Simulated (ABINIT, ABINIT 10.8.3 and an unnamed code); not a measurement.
# Do two plane-wave codes agree on P2Ir (P2_1/c)?

Wanted: a cross-check of GW on P2Ir (P2_1/c) between programs and kinds of potentials.

Method: LDA and many-body steps on it, plane waves, in ABINIT 10.8.3 and the unnamed code.

### Step 1. Set-up

Symmetry: P2_1/c, No. 14, monoclinic system. Conventional cell: a = 5.772 Å, b = 5.807 Å, c = 5.872 Å, α = 90.00°, β = 111.25°, γ = 90.00°. P has 1 P at 2.22 Å and 3 Ir at 2.41 to 2.42 Å nearest. Nearest to P lie 1 P at 2.22 Å and 3 Ir at 2.33 to 2.35 Å. Ir has 6 P at 2.33 to 2.42 Å nearest. Farther neighbours are not listed.

The cell and positions are those that the Materials Project relaxed with its own functionals (PBE, PBE+U or r2SCAN), kept fixed. Spin-orbit coupling is left out unless a step names it.

### Step 2. Empty states on the mesh, 2×2×2 mesh, 661 bands

This step: ABINIT 10.8.3; DFT, LDA, plane waves, norm-conserving pseudopotentials.

The sums over transitions need many empty states on a uniform mesh; this step solves for them.

The input, run.abi:

```
acell 3*1.0 Angstrom
rprim 
  5.772335097500 0.000000000000 -0.000000000000
  0.000000000000 5.806731510000 0.000000000000
  -2.128499726500 0.000000000000 5.473140883600
ntypat 2
znucl 15 77
natom 12
typat 1 1 1 1 1 1 1 1 2 2 2 2
xred 
  0.158006700000 0.881881860000 0.870287720000
  0.841993300000 0.381881860000 0.629712280000
  0.841993300000 0.118118140000 0.129712280000
  0.158006700000 0.618118140000 0.370287720000
  0.334322990000 0.377205270000 0.188546390000
  0.665677010000 0.877205270000 0.311453610000
  0.665677010000 0.622794730000 0.811453610000
  0.334322990000 0.122794730000 0.688546390000
  0.271866410000 0.498830410000 0.791578690000
  0.728133590000 0.998830410000 0.708421310000
  0.728133590000 0.501169590000 0.208421310000
  0.271866410000 0.001169590000 0.291578690000
pp_dirpath "pseudos"
pseudos "P.upf, Ir.upf"
ecut 24
ngkpt 2 2 2
nshiftk 1
shiftk 0 0 0
kptopt 1
chksymbreak 0
iscf -2
irdden 1
istwfk *1
nband 661
nbdbuf 60
tolwfr 1e-09
nstep 60
prtvol 0
indata_prefix "in"
outdata_prefix "out"
tmpdata_prefix "tmp"
```

Command:

```
$ OMP_NUM_THREADS=2 mpirun -n 8 abinit run.abi > log
```

Numbers of over 12 decimals in the logs are rounded to 6 here.

Log:

```text
.Version 10.8.3 of ABINIT. v10.8.2 released Aug 2026.

 Symmetries : space group P2_1/c (# 14); Bravais mP (primitive monocl.)
[... echo of the input left out ...]
== DATASET  1 ==================================================================
-   mpi_nproc: 8, omp_nthreads: 2 (-1 if OMP is not activated)

--- !DatasetInfo
iteration_state: {dtset: 1, }
dimensions: {natom: 12, nkpt: 8, mband: 661, nsppol: 1, nspinor: 1, nspden: 1, mpw: 6990, }
cutoff_energies: {ecut:  24.0, pawecutdg:  -1.0, }
[...]
4.46833    4.47458    4.48642    4.49273    4.49612    4.49848    4.50049    4.50331
   4.50994    4.51184    4.51381    4.51926    4.52023    4.53328    4.53617    4.54636
   4.55004    4.55746    4.55973    4.56514    4.56949
 prteigrs : prtvol=0 or 1, do not print more k-points.

== END DATASET(S) ==============================================================
================================================================================

 -outvars: echo values of variables after computation  --------
            nband         661
             nkpt           8
          spgroup          14
 [... the other variables as echoed above ...]

 Calculation completed.
```

It took 5.4 min on 8 MPI ranks of Arm Neoverse V2, shared host; peak memory 1.4 GiB.

This step gave:

* gap: 0.6207 eV
* k of the valence top: 0.5, 0.5, 0.5
* k of the conduction bottom: 0, 0, 0
* least direct gap: 1.526 eV
* k points computed: 8
* lowest point of the top converged band, above the valence top: 105.8689 eV

On this mesh the gap is 0.621 eV.

The density comes from a self-consistent run that is not shown.

### Step 3. Screening, 2×2×2 mesh, 277 bands, screening to 141.5 eV

The RPA dielectric matrix is built and inverted for each q.

This step: RPA screening on LDA, plane waves, norm-conserving pseudopotentials.

run.abi, as its differences from that of step 2:

```diff
@@ -30,10 +30,11 @@
 chksymbreak 0
-iscf -2
-irdden 1
 istwfk *1
-nband 661
-nbdbuf 60
-tolwfr 1e-09
-nstep 60
-prtvol 0
+occopt 1
+irdwfk 1
+optdriver 3
+nband 277
+ecuteps 5.2
+inclvkb 2
+awtr 1
+symchi 1
 indata_prefix "in"
```

Command:

```
$ OMP_NUM_THREADS=1 mpirun -n 16 abinit run.abi > log
```

Log:

```text
.Version 10.8.3 of ABINIT. v10.8.2 released Aug 2026.

 Symmetries : space group P2_1/c (# 14); Bravais mP (primitive monocl.)
[... echo of the input left out ...]
== DATASET  1 ==================================================================
-   mpi_nproc: 16, omp_nthreads: 1 (-1 if OMP is not activated)

--- !DatasetInfo
iteration_state: {dtset: 1, }
dimensions: {natom: 12, nkpt: 8, mband: 277, nsppol: 1, nspinor: 1, nspden: 1, mpw: 6990, }
cutoff_energies: {ecut:  24.0, pawecutdg:  -1.0, }
electrons: {nelect:   1.08000000E+02, charge:   0.00000000E+00, occopt:   1.00000000E+00, tsmear:   1.00000000E-02, }

 SCREENING: Calculation of the susceptibility and dielectric matrices

 Based on a program developped by R.W. Godby, V. Olevano, G. Onida, and L. Reining.
 Incorporated in ABINIT by V. Olevano, G.-M. Rignanese, and M. Torrent.
.Using double precision arithmetic ; gwpc =  8

[... cell and pseudopotentials left out ...]
--------------------------------------------------------------------------------

 ==== K-mesh for the wavefunctions ====
 Number of points in the irreducible wedge :     8
[... list of points left out ...]
 Together with  4 symmetry operations and time-reversal symmetry
 yields     8 points in the full Brillouin Zone.

 ==== Q-mesh for the screening function ====
 Number of points in the irreducible wedge :     8
[... list of points left out ...]
 Together with  4 symmetry operations and time-reversal symmetry
 yields     8 points in the full Brillouin Zone.

 setmesh: FFT mesh size selected  =    36x   36x   36
          total number of points  =        46656

 vcoul_init : cutoff-mode = AUXILIARY_FUNCTION
 q-points for optical limit:   1
     1)      0.000010    0.000020    0.000030

- screening: taking advantage of time-reversal symmetry
- Maximum band index for partially occupied states nbvw = 54
- Remaining bands to be divided among processors   nbcw = 223
- Number of bands treated by each node ~13

 Number of electrons calculated from density =  108.0000; Expected =  108.0000
 average of density, n =  0.087238
 r_s =    1.3987
 omega_plasma =   28.4911 [eV]

 calculating chi0 at frequencies [eV] :
  1    0.000000E+00    0.000000E+00
  2    0.000000E+00    2.849110E+01

--------------------------------------------------------------------------------
  q-point number  1        q = ( 0.000000, 0.000000, 0.000000) [r.l.u.]
--------------------------------------------------------------------------------
[... chi0 elements left out ...]
 For q-point:  0.000010 0.000020 0.000030
  dielectric constant =  18.8064
  dielectric constant without local fields =  20.0386

  Average fulfillment of the sum rule on Im[epsilon] for q-point    1 :     69.61  [%]
[... wings left out ...]
  q-point number  2        q = ( 0.500000, 0.000000, 0.000000) [r.l.u.]
--------------------------------------------------------------------------------
[... chi0 elements left out ...]
  Average fulfillment of the sum rule on Im[epsilon] for q-point    2 :     74.73  [%]

 [... 6 further q-points ...]
```

It took 2.9 min on 16 MPI ranks; peak memory 11 GiB; 46 min of CPU time.

This step gave:

| Property | Result |
| --- | --- |
| ε∞ with local fields, on this mesh, along the program's q direction | 18.81 |
| the same without local fields | 20.04 |
| plasma frequency | 28.49 eV |
| plane waves in the screening matrix | 701 |

Local fields lower ε∞ by 6 %. On a Γ-centred mesh this coarse the value itself is usually too large, while a short band sum pulls it down.

### Step 4. ABINIT, norm-conserving, Godby-Needs plasmon pole

The self-energy is evaluated for the states that the input lists, and the levels follow from it, in one-shot runs by the linearised quasiparticle equation.

This step: G0W0 on LDA, plane waves, norm-conserving pseudopotentials.

run.abi, as its differences from that of step 3:

```diff
@@ -33,8 +33,19 @@
 irdwfk 1
-optdriver 3
+optdriver 4
 nband 277
+gwcalctyp 0
+ecutsigx 24
+symsigma 1
+nkptgw 3
+kptgw 
+  0.5000000000 0.5000000000 0.5000000000
+  0.0000000000 0.0000000000 0.0000000000
+  0.0000000000 0.5000000000 0.5000000000
+bdgw 
+  53 56
+  53 56
+  53 56
 ecuteps 5.2
-inclvkb 2
-awtr 1
-symchi 1
+irdscr 1
+ppmodel 1
 indata_prefix "in"
```

Log:

```text
.Version 10.8.3 of ABINIT. v10.8.2 released Aug 2026.

 Symmetries : space group P2_1/c (# 14); Bravais mP (primitive monocl.)
[... echo of the input left out ...]
== DATASET  1 ==================================================================
-   mpi_nproc: 16, omp_nthreads: 1 (-1 if OMP is not activated)

--- !DatasetInfo
iteration_state: {dtset: 1, }
dimensions: {natom: 12, nkpt: 8, mband: 277, nsppol: 1, nspinor: 1, nspden: 1, mpw: 6990, }
cutoff_energies: {ecut:  24.0, pawecutdg:  -1.0, }
electrons: {nelect:   1.08000000E+02, charge:   0.00000000E+00, occopt:   1.00000000E+00, tsmear:   1.00000000E-02, }

 SIGMA: Calculation of the GW corrections

 Based on a program developped by R.W. Godby, V. Olevano, G. Onida, and L. Reining.
 Incorporated in ABINIT by V. Olevano, G.-M. Rignanese, and M. Torrent.
.Using double precision arithmetic ; gwpc =  8

[... cell and pseudopotentials left out ...]
--------------------------------------------------------------------------------

 ==== K-mesh for the wavefunctions ====
 Number of points in the irreducible wedge :     8
[... list of points left out ...]
 Together with  4 symmetry operations and time-reversal symmetry
 yields     8 points in the full Brillouin Zone.

 ==== Q-mesh for screening function ====
 Number of points in the irreducible wedge :     8
[... list of points left out ...]
 Together with  4 symmetry operations and time-reversal symmetry
 yields     8 points in the full Brillouin Zone.

 vcoul_init : cutoff-mode = AUXILIARY_FUNCTION
 q-points for optical limit:   1
     1)      0.000010    0.000020    0.000030
 setmesh: FFT mesh size selected  =    48x   54x   48
          total number of points  =       124416

 Number of electrons calculated from density =  108.0000; Expected =  108.0000
 average of density, n =  0.087238
 r_s =    1.3987
 omega_plasma =   28.4911 [eV]

 === KS Band Gaps ===
  >>>> For spin  1
   Minimum direct gap =   1.5260 [eV], located at k-point      :   0.0000  0.5000  0.5000
   Fundamental gap    =   0.6207 [eV], Top of valence bands at :   0.5000  0.5000  0.5000
                                       Bottom of conduction at :   0.0000  0.0000  0.0000
 SIGMA fundamental parameters:
 PLASMON POLE MODEL  1
 number of plane-waves for SigmaX                 6909
 number of plane-waves for SigmaC and W            701
 number of plane-waves for wavefunctions          6909
 number of bands                                   277
 number of independent spin polarizations            1
 number of spinorial components                      1
 number of k-points in IBZ                           8
 number of q-points in IBZ                           8
 number of symmetry operations                       4
 number of k-points in BZ                            8
 number of q-points in BZ                            8
 number of frequencies for dSigma/dE                 9
 frequency step for dSigma/dE [eV]                0.25
 number of omega for Sigma on real axis              0
 max omega for Sigma on real axis  [eV]           0.00
 zcut for avoiding poles [eV]                     0.10

 EPSILON^-1 parameters (SCR file):
 dimension of the eps^-1 matrix on file            701
 dimension of the eps^-1 matrix used               701
 number of plane-waves for wavefunctions          6909
 number of bands                                   277
 number of q-points in IBZ                           8
 number of frequencies                               2
 number of real frequencies                          1
 number of imag frequencies                          1

 matrix elements of self-energy operator (all in [eV])

 Perturbative Calculation

--- !SelfEnergy_ee
iteration_state: {dtset: 1, }
kpoint     : [   0.500,    0.500,    0.500, ]
spin       : 1
KS_gap     :    1.620
QP_gap     :    2.585
Delta_QP_KS:    0.965
data: !SigmaeeData |
     Band     E0 <VxcDFT>   SigX SigC(E0)      Z dSigC/dE  Sig(E)    E-E0       E
       53  10.103 -13.334 -14.672   1.335   0.803  -0.246 -13.336  -0.002  10.100
       54  10.103 -13.334 -14.672   1.335   0.803  -0.246 -13.336  -0.002  10.100
       55  11.722 -17.574 -13.357  -3.010   0.798  -0.253 -16.611   0.963  12.685
       56  11.722 -17.574 -13.357  -3.010   0.798  -0.253 -16.611   0.963  12.685

--- !SelfEnergy_ee
iteration_state: {dtset: 1, }
kpoint     : [   0.000,    0.000,    0.000, ]
spin       : 1
KS_gap     :    1.908
QP_gap     :    2.165
Delta_QP_KS:    0.257
data: !SigmaeeData |
     Band     E0 <VxcDFT>   SigX SigC(E0)      Z dSigC/dE  Sig(E)    E-E0       E
       53   8.684 -18.200 -20.373   2.925   0.792  -0.262 -17.604   0.596   9.280
       54   8.816 -18.064 -20.300   2.966   0.788  -0.269 -17.489   0.575   9.391
[...]
--- !SelfEnergy_ee
iteration_state: {dtset: 1, }
kpoint     : [   0.000,    0.500,    0.500, ]
spin       : 1
KS_gap     :    1.526
QP_gap     :    2.152
Delta_QP_KS:    0.626
data: !SigmaeeData |
     Band     E0 <VxcDFT>   SigX SigC(E0)      Z dSigC/dE  Sig(E)    E-E0       E
[...]
54   9.986 -15.003 -16.631   1.884   0.800  -0.251 -14.798   0.204  10.190
       55  11.512 -17.001 -13.480  -2.478   0.796  -0.256 -16.171   0.830  12.342
       56  11.512 -17.001 -13.480  -2.478   0.796  -0.256 -16.171   0.830  12.342

== END DATASET(S) ==============================================================
================================================================================

 -outvars: echo values of variables after computation  --------
           etotal      0.0000000000E+00
            nband         277
             nkpt           8
          spgroup          14
 [... the other variables as echoed above ...]

 Calculation completed.
```

The job ended after 35 s (16 MPI ranks; peak memory 7.1 GiB; 9.4 min of CPU time).

This step gave:

| Item | Value |
| --- | --- |
| G0W0 gap on the points computed | 1.366 eV |
| starting gap on the mesh | 0.6207 eV |
| k of the valence top | 0, 0.5, 0.5 |
| k of the conduction bottom | 0, 0, 0 |
| Z at the valence top | 0.8 |
| Z at the conduction bottom | 0.795 |
| least direct G0W0 gap on the computed points | 2.152 eV |

The gap on the mesh goes from 0.62 eV to 1.37 eV, a correction of +0.75 eV.

[end of part 1 of 2]

[Paths, hosts, dates, memory and timing lines, banners, echoed tables and standing remarks are left out of the program output.]

[Logs are printed without paths, hosts, clocks, repeated set-up lines and the standing remarks that a program may print on its own settings, such as how far it seeks lower states.]

[Runs of the session that timed out or met a known fault of the program may be left out.]

[Hosts, paths, dates, database ids (printed as entryN), source tags and the programs' standing remarks are cut or masked in the printed files.]

[G0W0 gaps are taken among the corrected bands and points alone; a level outside them can change the order at an edge.]

[Where the unnamed code stands beside ABINIT at settings called matched, ABINIT's density can come from a denser mesh and the files from another edition; pairs whose starting gaps differed by over 0.03 eV were left out, so agreement reads better than it is.]
